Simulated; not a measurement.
An input for the program (BaIBr (Pnma)):

```yaml
crystal:
  lattice:
    - [8.81446039, 0.0, 0.0]
    - [0.0, 5.12429103, 0.0]
    - [0.0, 0.0, 10.19167839]
  atoms:
    - { symbol: Ba, position: [0.72882454, 0.25, 0.37513703] }
    - { symbol: Ba, position: [0.27117546, 0.75, 0.62486297] }
    - { symbol: Ba, position: [0.77117546, 0.75, 0.87513703] }
    - { symbol: Ba, position: [0.22882454, 0.25, 0.12486297] }
    - { symbol: I, position: [0.47161056, 0.25, 0.83177655] }
    - { symbol: I, position: [0.52838944, 0.75, 0.16822345] }
    - { symbol: I, position: [0.02838944, 0.75, 0.33177655] }
    - { symbol: I, position: [0.97161056, 0.25, 0.66822345] }
    - { symbol: Br, position: [0.8564719, 0.25, 0.06668585] }
    - { symbol: Br, position: [0.1435281, 0.75, 0.93331415] }
    - { symbol: Br, position: [0.6435281, 0.75, 0.56668585] }
    - { symbol: Br, position: [0.3564719, 0.25, 0.43331415] }
kpoints:
  mp_grid: { grid: [4, 4, 2] }
  band_path:
    path:
      - [[0.0, 0.0, 0.0], [0.5, 0.0, 0.0], [0.5, 0.5, 0.0], [0.0, 0.5, 0.0], [0.0, 0.0, 0.0], [0.0, 0.0, 0.5], [0.5, 0.0, 0.5], [0.5, 0.5, 0.5], [0.0, 0.5, 0.5], [0.0, 0.0, 0.5]]
      - [[0.5, 0.0, 0.0], [0.5, 0.0, 0.5]]
      - [[0.0, 0.5, 0.0], [0.0, 0.5, 0.5]]
      - [[0.5, 0.5, 0.0], [0.5, 0.5, 0.5]]
    npoints: 10
hamiltonian:
  xc: r2scan
scf:
  occupations: { method: fermi_dirac, width: 0.02 }
  n_extra_bands: 8
output:
  eigenvalues: true
  forces: true
  stress: true
  write_density: true
  write_potential: true
  elf: true
  volumetric_format: npy
```

```sh
dft run input.yaml --threads 3 --pin off --max-ram 92160MiB --backend cuda --events-out ev --progress --plain --runs-dir out --devices 1 --max-vram 13GiB
```

**Question.** Estimate wall time and host memory on 1 × NVIDIA H100 80GB HBM3 (shared by 6 runs) with 3 threads of AMD EPYC 7R13 (Zen 3), shared host.

It took 18 s; on shared hardware allow 8.8 s to 35 s. Peak host memory was 2.0 GiB. The sizes that set the cost: 11719 plane waves a state, 18 irreducible k points and 7 SCF cycles.

[Paths, hosts, dates, memory and timing lines, banners, echoed tables and standing remarks are left out of the program output.]

[Logs are printed without paths, hosts, clocks, repeated set-up lines and the standing remarks that a program may print on its own settings, such as how far it seeks lower states.]

[Runs of the session that timed out or met a known fault of the program may be left out.]

[Cells called generated may have been cut or substituted from an entry of the Crystallography Open Database or the Materials Project.]

[Hosts, paths, dates, database ids (printed as entryN), source tags and the programs' standing remarks are cut or masked in the printed files.]
